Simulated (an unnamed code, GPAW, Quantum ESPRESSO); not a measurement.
# Bands by layer and vacuum level of monolayer H-WTe2, part 9 of 9

Wanted: the bands by layer, the work function or ionisation potential, and valence spectra of monolayer H-WTe2.

unnamed code, Quantum ESPRESSO 7.5 and GPAW 26.7.0; DFT, LDA, plane-wave PAW, default files, scalar-relativistic (the session's first sound run).

So far. Step 4 (Bands by layer): The largest force component on a free atom is 0.124 eV/Å. The relaxation held a dispersion term that this run leaves out, so the two needn't agree; the term doesn't enter the levels.

## 12. GPAW with atomic orbitals (continued)

Level of this step: DFT, LDA, PAW datasets of GPAW, numerical atomic orbitals (LCAO), scalar-relativistic (GPAW).

From the valence-band maximum. The planar mean, electrostatic potential by z:

z (Å), planar mean, electrostatic potential (eV) and a bar from the least value:
```
      0.0        4.9 ##############################
      0.5        4.9 ##############################
      1.0        4.9 ##############################
      1.5        4.9 ##############################
      2.0        4.9 ##############################
      2.5        4.9 ##############################
      3.0        4.9 ##############################
      3.5        4.9 ##############################
      4.0        4.9 ##############################
      4.5        4.9 ##############################
      5.0        4.9 ##############################
      5.5        4.8 ##############################
      6.0        4.2 #############################
      6.5        1.5 ##########################
      7.0       -7.6 ###############
      7.5      -20.0 
      8.0      -10.9 ###########
      8.5       -5.3 ##################
      9.0      -14.1 #######
      9.5      -15.8 #####
     10.0       -6.0 #################
     10.5       -8.8 #############
     11.0      -20.0 
     11.5      -10.2 ############
     12.0        0.6 #########################
     12.5        4.0 #############################
     13.0        4.8 ##############################
     13.5        4.9 ##############################
     14.0        4.9 ##############################
     14.5        4.9 ##############################
     15.0        4.9 ##############################
     15.5        4.9 ##############################
     16.0        4.9 ##############################
     16.5        4.9 ##############################
     17.0        4.9 ##############################
     17.5        4.9 ##############################
     18.0        4.9 ##############################
```

The DOS has structure finer than the step of the table below, so its rows give means over 1 eV, whole bins alone (the curve runs from -14.5 to 6.74 eV). Peaks (eV: height): -3.7: 3.92, -1.6: 6.59, -0.7: 3.41, 1.6: 4.58, 1.9: 5.66, 2.4: 4.31, 4.0: 4.37.

DOS against E, zero at the valence-band maximum; means over each step:

E (eV), DOS (states/eV/cell) and a bar:
```
      -13       0.41 ###
      -12       1.09 #########
      -11       2.42 ###################
      -10       0.08 #
       -9       0.00 
       -8       0.00 
       -7       0.00 
       -6       0.51 ####
       -5       2.14 #################
       -4       2.30 ##################
       -3       2.41 ###################
       -2       2.87 #######################
       -1       2.98 ########################
        0       0.78 ######
        1       0.42 ###
        2       3.73 ##############################
        3       1.88 ###############
        4       2.34 ###################
        5       0.74 ######
        6       0.84 #######
```

Levels are drawn here with a half width of 0.2 eV, so heights of A(k,E) don't compare between steps with other widths.

## 13. The programs side by side

Each program ran the same cell and functional with its own potentials and basis. Levels are from each run's zero of energy. The LCAO run uses a double-zeta polarised basis, which isn't converged: its levels can miss those of plane waves by tenths of an eV or more, filled ones included.

```tsv
quantity	unnamed code	QE	GPAW	GPAW LCAO
ionisation potential, upper face (eV)	5.08	5.04	5.10	4.94
level at K (eV)	-1.71	-1.75	-1.69	-1.76
level at K (eV)	0.00	0.00	0.00	0.00
level at K (eV)	0.95	0.94	0.95	0.94
level at K (eV)	2.30	2.21	2.31	2.36
level at Γ (eV)	-1.99	-2.03	-2.00	-2.08
level at Γ (eV)	-1.73	-1.78	-1.72	-1.76
level at Γ (eV)	-1.00	-1.04	-1.01	-1.07
level at Γ (eV)	-0.33	-0.34	-0.32	-0.30
level at M (eV)	-1.60	-1.64	-1.58	-1.65
level at M (eV)	-0.89	-0.93	-0.89	-0.90
level at M (eV)	-0.60	-0.65	-0.61	-0.69
level at M (eV)	1.67	1.68	1.67	1.65
```

## 14. What came out

* ionisation potential: 5.08 eV
* electron affinity (Kohn–Sham): 4.13 eV

**Reading.** The valence top of monolayer H-WTe2 lies 5.08 eV below the vacuum and the lowest empty level 4.13 eV without spin–orbit coupling (4.78 and 4.14 eV with it). The gap on the path is direct at K; with spin–orbit coupling it is direct at K, 0.64 eV. At 21.2 eV the valence spectrum has its highest listed peaks within 10.8 eV at 0.5 eV (W 5d), 1.5 eV (W 5d), 2.5 eV (W 5d), 2.8 eV (W 5d) and 3.6 eV (Te 5p). At 1486.7 eV the valence spectrum has its highest listed peaks within 13 eV at 0.5 eV (W 5d), 1.5 eV (W 5d), 2.6 eV (W 5d), 2.8 eV (W 5d) and 3.6 eV (mixed, Te 5p leading). The shell named is the one with most of the intensity, cross sections included, not always the one with most states there. In the main run, from 1486.7 eV towards hard X-rays the Te 5s share grows by 11 points, as its cross section falls more slowly with photon energy than those of the shells it gains on. With spin-orbit coupling on, the ionisation potential moves from 5.08 to 4.78 eV. With PBEsol, the ionisation potential moves from 5.08 to 4.88 eV. The plane-wave programs agree on the ionisation potential, upper face to 0.06 eV. Over the 12 levels in this table, those of QE differ from the unnamed code's by 0.035 eV on average and 0.091 eV at most, matching each to the nearest level within 0.3 eV. Over the 12 levels in this table, those of GPAW differ from the unnamed code's by 0.008 eV on average and 0.021 eV at most, matching each to the nearest level within 0.3 eV. Over the 12 levels in this table, those of GPAW LCAO differ from the unnamed code's by 0.042 eV on average and 0.095 eV at most, matching each to the nearest level within 0.3 eV. The structure comes from a computed Materials Project entry, not from a measurement. This polytype is metastable: WTe2 sheets take the distorted T′ form. The in-plane lattice is the parent's, not this functional's own, and band edges are sensitive to such strain. The affinity uses the Kohn–Sham gap, which is too small, so the true affinity is lower and the true ionisation potential usually higher.

Wall times in the study that this comes from, which may hold more runs than are used here (Te2W, 3 atoms), on shared hosts:

| program | run | level | k-mesh | cutoff | dense mesh | hardware | wall time |
| --- | --- | --- | --- | --- | --- | --- | --- |
| unnamed code | SCF, fields at the nuclei and DOS | LDA | 12×12×2 | 420 eV | 12×12×4 | 4 threads of Intel Xeon Platinum 8488C (Sapphire Rapids) | 8.9 s |
| unnamed code | relaxation of atoms | LDA+D3(BJ) | 6×6×1 | 420 eV | – | 4 threads of Intel Xeon Platinum 8488C (Sapphire Rapids) | 2.8 s |
| unnamed code | SCF, states at listed k-points, fields at the nuclei and DOS | LDA | 12×12×1 | 420 eV | – | 4 threads of Intel Xeon Platinum 8488C (Sapphire Rapids) | 7.1 s |
| unnamed code | SCF and bands | LDA, spin-orbit | 12×12×1 | 420 eV | – | 4 threads of Intel Xeon Platinum 8488C (Sapphire Rapids) | 45 s |
| unnamed code | SCF and states at listed k-points | PBEsol | 12×12×1 | 420 eV | – | 4 threads of Intel Xeon Platinum 8488C (Sapphire Rapids) | 6.6 s |

Each time is that of one step. Some steps read the files of earlier runs, which need not all be listed here.

[Logs are printed without paths, hosts, clocks, repeated set-up lines and the standing remarks that a program may print on its own settings, such as how far it seeks lower states.]

[Hosts, paths, dates, database ids (printed as entryN), source tags and the programs' standing remarks are cut or masked in the printed files.]

[Maps of the electrostatic potential energy from the unnamed code leave out the sawtooth potential of an applied field or a dipole correction, so their vacuum need not be flat; work functions include it.]
